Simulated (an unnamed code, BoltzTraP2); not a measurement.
# Band extrema and thermoelectric coefficients of MnBr2, part 2 of 4

Aim: where do the bands of MnBr2 have their extrema, how heavy are electrons and holes, and what Seebeck coefficient follows?

unnamed code; DFT LDA, scalar-relativistic, plane waves, PAW.

So far, gap on the ground-state mesh (eV): step 2 (a first look on a coarse mesh) 1.16.

### Step 3. Relaxing the structure

Gaps and masses hang on the geometry, which is therefore relaxed at this level first.

Contents of input.yaml:

```yaml
crystal:
  lattice:
    - [1.93725, 1.118472, 6.603203]
    - [-1.93725, 1.118472, 6.603203]
    - [0.0, -2.236944, 6.603203]
  atoms:
    - { symbol: Mn, position: [1.0, 0.0, 0.0], spin: 4.83 }
    - { symbol: Br, position: [0.742609, 0.742609, 0.742609], spin: 0.13 }
    - { symbol: Br, position: [0.257391, 0.257391, 0.257391], spin: 0.13 }
kpoints:
  mp_grid: { grid: [9, 9, 9] }
hamiltonian:
  xc: lda
scf:
  occupations: { method: gaussian, width: 0.02 }
output:
  forces: true
  stress: true
  eigenvalues: true
  populations: true
  write_density: true
  write_potential: true
  elf: true
  volumetric_format: npy
magnetization:
  spin_polarized: true
relax:
  adjacent_minimum: "off"
  f_tol: 0.005
  max_steps: 80
  cell: { stress_tol: 0.05 }
```

Launch:

```
$ dft run input.yaml --threads 2 --pin off --max-ram 5120MiB --backend cpu --events-out ev --progress --plain --runs-dir out
```

Numbers of over 12 decimals in the logs are rounded to 6 here.

The program printed:

```text
[...]
Crystal: 3 atoms, lattice volume = 85.845 Å³
Basis set: ecut = 420 eV, 1703 PW (Γ), FFT grids on a1−a2, a2, −a2+a3
Bands: 22, of which v1, the nominal top of the filled ones, is band 15 counted from 1 (14 counted from 0)
Symmetry: 12 space group operations
[...]
k-points: 85 of 729
[...]
Starting moments: Σ|m| = 5.09 μB on 3 of 3 sites
[...]
SCF iter   1: F=—  HF=-9233.064409 eV  |F-HF|=—  |Δ(HF+E_count)|=         —  Δρ=6.44e-2 (↑6.05e-2 ↓6.44e-2)  dr2=1.88e1  dr2_m=7.58e-2  M=4.968 μB ∫|m|=4.971 μB  β_m=0.30  ethr=3.10e-3  ⟨swp⟩=6.5  Hψ=18754  notcnv=0
[...]
SCF iter   2: F=—  HF=-9231.488300 eV  |F-HF|=—  |Δ(HF+E_count)|=    1.58e0  Δρ=2.92e-2 (↑2.36e-2 ↓2.92e-2)  dr2=6.22e0  dr2_m=1.20e-2  M=5.000 μB ∫|m|=5.002 μB  β_m=0.41  ethr=3.10e-3  ⟨swp⟩=3.0  Hψ=9268  notcnv=0  defer=358
[...]
spin=Collinear: Resta preconditioning applied to the charge; magnetization (m = ρ↑ − ρ↓) channel mixes plain (no charge-response kernel on spin).
SCF iter   3: F=—  HF=-9230.447911 eV  |F-HF|=—  |Δ(HF+E_count)|=    1.04e0  Δρ=9.11e-3 (↑9.11e-3 ↓7.90e-3)  dr2=7.35e-1  dr2_m=6.13e-3  M=5.000 μB ∫|m|=5.002 μB  β_m=0.59  ethr=3.10e-3  ⟨swp⟩=3.5  Hψ=8291  notcnv=0  defer=354
[...]
SCF iter  13: F=-9230.455268 eV  HF=-9230.455268 eV  |F-HF|=2.36e-11  |Δ(HF+E_count)|=  1.87e-10  Δρ=1.02e-7 (↑9.36e-8 ↓1.02e-7)  dr2=3.80e-11  dr2_m=4.39e-13  M=5.000 μB ∫|m|=5.001 μB  ethr=1.70e-12  ⟨swp⟩=4.8  Hψ=18158  notcnv=0
SCF 1 converged in 13 iterations: F = -9230.455268 eV  dr2 = 3.80e-11
[...]
relax step   1: F+E_penalty+E_count = -9230.45526755 eV  Δ(F+E_penalty+E_count) = +0.000e0 eV  max|allowed force component| = 3.955e-1 eV/Å  Δτ_max = 0.0000 Å  P = -3.581 GPa  Ω = 85.845 Å³  (13 SCF iters, dr2 threshold 1.00e-7 eV, accepted)
Crystal: 3 atoms, lattice volume = 77.625 Å³
Basis set: ecut = 420 eV, 1515 PW (Γ), FFT grids on a1−a2, a2, −a2+a3
[...]
Starting moments: Σ|m| = 5.09 μB on 3 of 3 sites; this step starts from the density that it was given
[...]
iter 1 solved again at ethr=7.00e-4 eV; its pass at ethr=3.10e-3 eV (dr2=2.03e-1 eV) is discarded
[...]
SCF iter   8: F=-9230.538684 eV  HF=-9230.538684 eV  |F-HF|=1.09e-9  |Δ(HF+E_count)|=   8.94e-8  Δρ=7.96e-7 (↑6.31e-7 ↓7.96e-7)  dr2=1.55e-9  dr2_m=9.05e-11  M=5.000 μB ∫|m|=5.001 μB  ethr=9.54e-11  ⟨swp⟩=8.8  Hψ=23541  notcnv=0
SCF 2 converged in 8 iterations: F = -9230.538684 eV  dr2 = 1.55e-9
[...]
relax step   2: F+E_penalty+E_count = -9230.53868444 eV  Δ(F+E_penalty+E_count) = -8.342e-2 eV  max|allowed force component| = 3.097e-1 eV/Å  Δτ_max = 0.0147 Å  P = +0.989 GPa  Ω = 77.625 Å³  energy of the carried Pulay correction = +1.572e-3 eV  (8 SCF iters, dr2 threshold 3.00e-7 eV, accepted)
Crystal: 3 atoms, lattice volume = 74.824 Å³
Basis set: ecut = 420 eV, 1467 PW (Γ), FFT grids on a1−a2, a2, −a2+a3
[...]
SCF iter   8: F=-9230.556298 eV  HF=-9230.556298 eV  |F-HF|=2.66e-9  |Δ(HF+E_count)|=   6.21e-8  Δρ=1.95e-6 (↑1.95e-6 ↓1.12e-6)  dr2=5.44e-9  dr2_m=5.62e-10  M=5.000 μB ∫|m|=5.001 μB  ethr=9.48e-10  ⟨swp⟩=8.2  Hψ=24773  notcnv=0
SCF 3 converged in 8 iterations: F = -9230.556298 eV  dr2 = 5.44e-9
relax step   3: F+E_penalty+E_count = -9230.55629808 eV  Δ(F+E_penalty+E_count) = -1.761e-2 eV  max|allowed force component| = 7.586e-2 eV/Å  Δτ_max = 0.1009 Å  P = -0.055 GPa  Ω = 74.824 Å³  energy of the carried Pulay correction = +2.145e-3 eV  (8 SCF iters, dr2 threshold 3.00e-7 eV, accepted)
[...]
relax step   4: F+E_penalty+E_count = -9230.56265282 eV  Δ(F+E_penalty+E_count) = -6.355e-3 eV  max|allowed force component| = 2.268e-2 eV/Å  Δτ_max = 0.0021 Å  P = -0.119 GPa  Ω = 74.929 Å³  energy of the carried Pulay correction = +2.123e-3 eV  (6 SCF iters, dr2 threshold 3.00e-7 eV, accepted)
[...]
relax step   5: F+E_penalty+E_count = -9230.56561130 eV  Δ(F+E_penalty+E_count) = -2.958e-3 eV  max|allowed force component| = 9.002e-3 eV/Å  Δτ_max = 0.0260 Å  P = +0.143 GPa  Ω = 73.464 Å³  energy of the carried Pulay correction = +2.430e-3 eV  (7 SCF iters, dr2 threshold 3.00e-7 eV, accepted)
[...]
relax step   6: F+E_penalty+E_count = -9230.56571105 eV  Δ(F+E_penalty+E_count) = -9.976e-5 eV  max|allowed force component| = 1.516e-4 eV/Å  Δτ_max = 0.0052 Å  P = +0.009 GPa  Ω = 73.852 Å³  energy of the carried Pulay correction = +2.348e-3 eV  (6 SCF iters, dr2 threshold 8.81e-8 eV, accepted)
[...]
SCF iter   8: F=-9230.563418 eV  HF=-9230.563418 eV  |F-HF|=3.64e-12  |Δ(HF+E_count)|=  7.28e-12  Δρ=4.15e-8 (↑1.93e-8 ↓4.15e-8)  dr2=5.09e-12  dr2_m=1.06e-13  M=5.000 μB ∫|m|=5.001 μB  ethr=1.00e-12  ⟨swp⟩=4.9  Hψ=15754  notcnv=0
SCF 7 converged in 8 iterations: F = -9230.563418 eV  dr2 = 5.09e-12
relax step   7: F+E_penalty+E_count = -9230.56341766 eV  Δ(F+E_penalty+E_count) = +2.293e-3 eV  max|allowed force component| = 2.847e-4 eV/Å  Δτ_max = 0.0000 Å  P = +0.007 GPa  Ω = 73.852 Å³  stress off target by 8.25e-3 GPa  SCF on the basis re-selected at this cell (its energy is not comparable with the rows above)  (8 SCF iters)
basis re-selected at this cell: Δ(F+E_penalty+E_count) = +2.293e-3 eV, ΔP = -0.002 GPa vs the last step (what re-selecting the basis moved, of the pressure what is left beyond the Pulay correction that the steps carried, after the strain that the cell walked since its last selection, with what the two solves' SCF thresholds leave and, on support functions, any second-order correction that the steps lacked; it is no measure of the basis error at this ecutwfc). The dense FFT grid was sized anew with the basis: this SCF ran on 25×45×25 points, the steps before it on 27×48×27, so part of this shift can come from that change (see relax.cell in the input reference). [rest of the remark cut]
SCF converged after 8 iterations
Magnetization: 5.0000 μB (17.0000 up, 12.0000 down)
Absolute magnetization: 5.0000 μB (∫|ρ↑−ρ↓|, with the PAW one-centre terms)
[...]
Per-site moments (μB) at R_I (Å): [(4.308481, 1.081208), (0.133755, 1.081208), (0.133755, 1.081208)]
Free energy (F): -9230.563418 eV
[...]
Internal energy: -9230.563418 eV  (E = F + TS)
E sigma→0 (E₀):  -9230.563418 eV
Fermi energy:    6.291875 eV
[...]
--- Forces (eV/Å), atoms counted from 1 ---
  atom   1  Mn    -0.00000000     0.00000000    -0.00000000
  atom   2  Br    -0.00000000     0.00000000     0.00028470
  atom   3  Br     0.00000000    -0.00000000    -0.00028470
  max |Σ_I F_I| component: 6.73e-29 eV/Å
--- Stress (GPa, compression-positive) ---
        0.008250       0.000000       0.000000
        0.000000       0.008250       0.000000
        0.000000       0.000000       0.004941
  P = ⅓ Tr σ = 0.0071 GPa (0.071 kbar)
--- Band table (eV; the first three rows and the last of 170) ---
  k-point 0 ↑: bands = [... 11 lower, 3.8114, 4.1327, 4.1327, 4.2679, 5.8247, 5.8247, 8.5716, 10.0763, ... 3 higher]
  k-point 1 ↑: bands = [... 11 lower, 3.6453, 4.0622, 4.2194, 4.2238, 5.5612, 5.7473, 9.2094, 10.6782, ... 3 higher]
  k-point 2 ↑: bands = [... 11 lower, 3.5214, 3.6608, 4.1814, 4.2225, 5.3462, 5.6296, 10.3552, 11.1877, ... 3 higher]
  k-point 84 ↓: bands = [... 11 lower, 4.0357, 7.0983, 7.2515, 7.4541, 8.2474, 8.4931, 11.2892, 11.4037, ... 3 higher]
--- Relaxed structure (6 steps of the walk, 6 accepted, 1 SCFs on fresh bases) ---
  F+E_penalty+E_count = -9230.56341766 eV   max|allowed force component| = 2.847e-4 eV/Å   (the final SCF, on the basis selected at the relaxed cell)
  cell:  # Å, volume = 73.8517 Å³
    - [1.869314, 1.079249, 6.101054]
    - [-1.869314, 1.079249, 6.101054]
    - [0, -2.158498, 6.101054]
  atoms:
    - { symbol: Mn, position: [1.000000, 0.0, 5.551115123125783e-17] }
    - { symbol: Br, position: [0.747908, 0.747908, 0.747908] }
    - { symbol: Br, position: [0.252092, 0.252092, 0.252092] }
--- Löwdin populations: 3 sites ---
  site symbol       q [e]    m [muB]
     0     Mn     14.0335     4.5432
     1     Br      7.3962     0.2089
     2     Br      7.3962     0.2089
  spilling = 0.006005 (of n_electrons = 29.000000)
```

Elapsed: 67 s, on 2 threads of Arm Neoverse V2, shared host; peak memory 0.53 GiB; 2.1 min of CPU time.

Relaxation path:

| step | energy less that of the first step (eV) | largest force component (eV/Å) | pressure (GPa) | volume (Å³) |
| --- | --- | --- | --- | --- |
| 1 | 0.0000 | 0.3955 | -3.58 | 85.85 |
| 2 | -0.0834 | 0.3097 | 0.99 | 77.63 |
| 3 | -0.1010 | 0.0759 | -0.06 | 74.82 |
| 4 | -0.1074 | 0.0227 | -0.12 | 74.93 |
| 5 | -0.1103 | 0.0090 | 0.14 | 73.46 |
| 6 | -0.1104 | 0.0002 | 0.01 | 73.85 |
| 7* | -0.1082 | 0.0003 | 0.01 | 73.85 |

Relaxation steps marked * repeat the geometry before them on a plane-wave basis chosen anew for their cell, so energy and pressure can jump there.

The run keeps the 12 symmetry operations that it works with, so distortions that break them were not tested.

```csv
"conventional cell, symmetrised",before,after,change
a (Å),3.875,3.739,-3.5 %
b (Å),3.875,3.739,-3.5 %
c (Å),19.810,18.303,-7.6 %
volume (Å³/atom),28.62,24.62,-14.0 %
```

The atoms that moved most (Å, as changes of fractional coordinates times the final cell):

```csv
atom,dx,dy,dz,length
Br3,0.000,0.000,-0.097,0.097
Br2,0.000,0.000,0.097,0.097
```

Final coordinates:

```xyz
3
Lattice="1.8693 1.0792 6.1011 -1.8693 1.0792 6.1011 0.0000 -2.1585 6.1011" Properties=species:S:1:pos:R:3 pbc="T T T"
Mn    1.8693    1.0792    6.1011
Br    0.0000    0.0000   13.6891
Br    0.0000    0.0000    4.6141
```

Numbers from this step:

* free energy: -9230.5634 eV
* site moments: 4.308, 0.1338, 0.1338 μB
* pressure: 0.007147 GPa
* energy per atom: -3076.8545 eV
* volume per atom: 24.62 Å³
* gap by spin: 2.650, 2.209 eV
* VBM k: 0.4444, 0.4444, 0.4444
* CBM k: 0.1111, -0.4444, -0.4444
* gap on the ground-state mesh: 0.7405 eV
* direct gap on the ground-state mesh: 0.8015 eV

Site moment by atom:

| atom | site moment (μB) |
| --- | --- |
| Mn1 | 4.31 |
| Br2 | 0.13 |
| Br3 | 0.13 |

Spin density in the ac plane of the cell as run, not the conventional one, at fractional y = 0.000, with atoms of Mn within 0.2 Å of it.

Values in e/Å³, 10 rows by 16 columns, each cell a mean:
```
4.8 4.4 1.1 0.2 0.0 0.0 0.0 0.0 0.0 0.0 0.0 0.0 0.0 0.0 0.2 1.4
0.3 1.0 1.2 0.5 0.1 0.0 0.0 0.0 0.0 0.0 0.0 0.0 0.0 0.0 0.0 0.1
0.0 0.1 0.1 0.2 0.1 0.1 0.0 0.0 0.0 0.0 0.0 0.0 0.0 0.0 0.0 0.0
0.0 0.0 0.0 0.0 0.0 0.0 0.0 0.0 0.0 0.0 0.0 0.0 0.0 0.0 0.0 0.0
0.0 0.0 0.0 0.0 0.0 0.0 0.0 0.0 0.0 0.0 0.0 0.0 0.0 0.0 0.0 0.0
0.0 0.0 0.0 0.0 0.0 0.0 0.0 0.0 0.0 0.0 0.0 0.0 0.0 0.0 0.0 0.0
0.0 0.0 0.0 0.0 0.0 0.0 0.0 0.0 0.0 0.0 0.0 0.1 0.0 0.0 0.0 0.0
0.0 0.0 0.0 0.0 0.0 0.0 0.0 0.0 0.0 0.0 0.0 0.1 0.3 0.3 0.2 0.1
0.3 0.1 0.0 0.0 0.0 0.0 0.0 0.0 0.0 0.0 0.0 0.0 0.3 1.0 2.0 1.2
4.4 1.0 0.1 0.0 0.0 0.0 0.0 0.0 0.0 0.0 0.0 0.0 0.1 0.3 2.4 6.0
```
Columns run along a (6.5 Å), rows up along c (6.5 Å). Atoms in or near the plane, at fractional coordinates: Mn at (0.00, 0.00).

Valence density in the ac plane of the cell as run, not the conventional one, at fractional y = 0.000, with atoms of Mn within 0.2 Å of it. It is the smooth field of the valence electrons, not physical close to the nuclei.

Values in e/Å³, 10 rows by 16 columns, each cell a mean:
```
16 14  4  0  0  0  0  0  0  0  0  0  0  0  1  5
 1  3  4  1  0  0  0  0  0  0  0  0  0  0  0  0
 0  0  0  1  0  0  0  0  1  1  0  0  0  0  0  0
 0  0  0  0  0  0  0  0  0  1  1  1  0  0  0  0
 0  0  0  1  1  0  0  0  0  0  1  1  1  0  0  0
 0  0  0  0  1  1  1  0  0  0  0  0  0  0  0  0
 0  0  0  0  0  1  1  1  0  0  0  0  0  0  0  0
 0  0  0  0  0  0  0  1  1  0  0  0  1  1  0  0
 1  0  0  0  0  0  0  0  0  0  0  0  1  3  7  4
14  3  0  0  0  0  0  0  0  0  0  0  0  1  8 20
```
Columns run along a (6.5 Å), rows up along c (6.5 Å). Atoms in or near the plane, at fractional coordinates: Mn at (0.00, 0.00).

ELF in the ac plane of the cell as run, not the conventional one, at fractional y = 0.000, with atoms of Mn within 0.2 Å of it. It is the smooth field of the valence electrons, not physical close to the nuclei.

Values, 10 rows by 16 columns, each cell a mean:
```
0.76 0.77 0.47 0.19 0.27 0.50 0.58 0.47 0.24 0.09 0.09 0.13 0.12 0.10 0.17 0.45
0.23 0.43 0.51 0.34 0.18 0.41 0.72 0.80 0.78 0.63 0.31 0.08 0.03 0.04 0.08 0.12
0.27 0.25 0.21 0.19 0.14 0.17 0.51 0.78 0.85 0.86 0.82 0.62 0.23 0.04 0.05 0.17
0.42 0.60 0.61 0.49 0.30 0.17 0.18 0.46 0.76 0.84 0.85 0.86 0.75 0.40 0.07 0.12
0.18 0.56 0.79 0.83 0.78 0.63 0.35 0.16 0.31 0.62 0.81 0.85 0.86 0.78 0.44 0.10
0.09 0.17 0.60 0.82 0.86 0.84 0.79 0.58 0.24 0.17 0.39 0.63 0.77 0.80 0.71 0.41
0.25 0.06 0.13 0.51 0.81 0.86 0.85 0.84 0.69 0.36 0.14 0.16 0.29 0.44 0.54 0.49
0.18 0.09 0.03 0.06 0.32 0.66 0.83 0.86 0.84 0.71 0.34 0.15 0.21 0.25 0.21 0.20
0.20 0.10 0.06 0.04 0.03 0.10 0.35 0.62 0.76 0.76 0.60 0.27 0.22 0.48 0.61 0.45
0.72 0.39 0.14 0.13 0.19 0.20 0.11 0.09 0.24 0.42 0.49 0.37 0.18 0.24 0.61 0.82
```
Columns run along a (6.5 Å), rows up along c (6.5 Å). Atoms in or near the plane, at fractional coordinates: Mn at (0.00, 0.00).

### Step 4. Relaxing the structure

input.yaml, the sections that differ from step 3:

```yaml
crystal:
  lattice:
    - [1.8693144931, 1.0792492258, 6.101054349]
    - [-1.8693144931, 1.0792492258, 6.101054349]
    - [0.0, -2.1584984516, 6.101054349]
  atoms:
    - { symbol: Mn, position: [1.0, 0.0, 0.0], spin: 4.74 }
    - { symbol: Br, position: [0.7479081737, 0.7479081737, 0.7479081737], spin: 0.15 }
    - { symbol: Br, position: [0.2520918263, 0.2520918263, 0.2520918263], spin: 0.15 }
# kpoints, hamiltonian, scf, output, magnetization, relax: as in step 3
```

The program printed:

```text
[...]
Crystal: 3 atoms, lattice volume = 73.852 Å³
Basis set: ecut = 420 eV, 1443 PW (Γ), FFT grids on a1−a2, a2, −a2+a3
Bands: 22, of which v1, the nominal top of the filled ones, is band 15 counted from 1 (14 counted from 0)
Symmetry: 12 space group operations
[...]
k-points: 85 of 729
[...]
atoms:
    - { symbol: Mn, position: [1.0, -5.551115123125783e-17, 5.551115123125783e-17] }
    - { symbol: Br, position: [0.747908, 0.747908, 0.7479081737] }
    - { symbol: Br, position: [0.252092, 0.252092, 0.252092] }
--- Löwdin populations: 3 sites ---
  site symbol       q [e]    m [muB]
     0     Mn     14.0335     4.5432
     1     Br      7.3962     0.2089
     2     Br      7.3962     0.2089
  spilling = 0.006005 (of n_electrons = 29.000000)
[key lines of the parts left out:]
SCF converged after 6 iterations
Magnetization: 5.0000 μB (17.0000 up, 12.0000 down)
Free energy (F): -9230.563418 eV
Fermi energy:    6.291876 eV
P = ⅓ Tr σ = 0.0071 GPa (0.071 kbar)
```

Wall time 20 s (2 threads); peak memory 0.49 GiB.

Little changed from the start: no atom moved by 0.005 Å and no cell edge by 0.1 %.

### Step 5. Tighter thresholds

The runs that follow take small differences, which need a base closer to rest than an ordinary relaxation gives.

input.yaml: that of step 4 with these lines changed.

```diff
@@ -20,6 +20,2 @@
   populations: true
-  write_density: true
-  write_potential: true
-  elf: true
-  volumetric_format: npy
 magnetization:
@@ -28,4 +24,4 @@
   adjacent_minimum: "off"
-  f_tol: 0.005
-  max_steps: 80
-  cell: { stress_tol: 0.05 }
+  f_tol: 0.001
+  max_steps: 60
+  cell: { stress_tol: 0.01 }
```

The program printed:

```text
[...]
Crystal: 3 atoms, lattice volume = 73.852 Å³
Basis set: ecut = 420 eV, 1443 PW (Γ), FFT grids on a1−a3, a2−a3, a3
Bands: 22, of which v1, the nominal top of the filled ones, is band 15 counted from 1 (14 counted from 0)
Symmetry: 12 space group operations
[...]
k-points: 85 of 729
[...]
atoms:
    - { symbol: Mn, position: [1.0, -5.551115123125783e-17, 5.551115123125783e-17] }
    - { symbol: Br, position: [0.747908, 0.747908, 0.7479081737] }
    - { symbol: Br, position: [0.252092, 0.252092, 0.252092] }
--- Löwdin populations: 3 sites ---
  site symbol       q [e]    m [muB]
     0     Mn     14.0335     4.5432
     1     Br      7.3962     0.2089
     2     Br      7.3962     0.2089
  spilling = 0.006005 (of n_electrons = 29.000000)
[key lines of the parts left out:]
SCF converged after 9 iterations
Magnetization: 5.0000 μB (17.0000 up, 12.0000 down)
Free energy (F): -9230.563418 eV
Fermi energy:    6.291876 eV
P = ⅓ Tr σ = 0.0071 GPa (0.071 kbar)
```

The job ended after 19 s (2 threads; peak memory 0.49 GiB).

Little changed from the start: no atom moved by 0.005 Å and no cell edge by 0.1 %.

[end of part 2 of 4]

[Launcher and loader lines and one remark on files are left out of these logs.]

[Logs are printed without paths, hosts, clocks, repeated set-up lines and the standing remarks that a program may print on its own settings, such as how far it seeks lower states.]

[Hosts, paths, dates, database ids (printed as entryN), source tags and the programs' standing remarks are cut or masked in the printed files.]
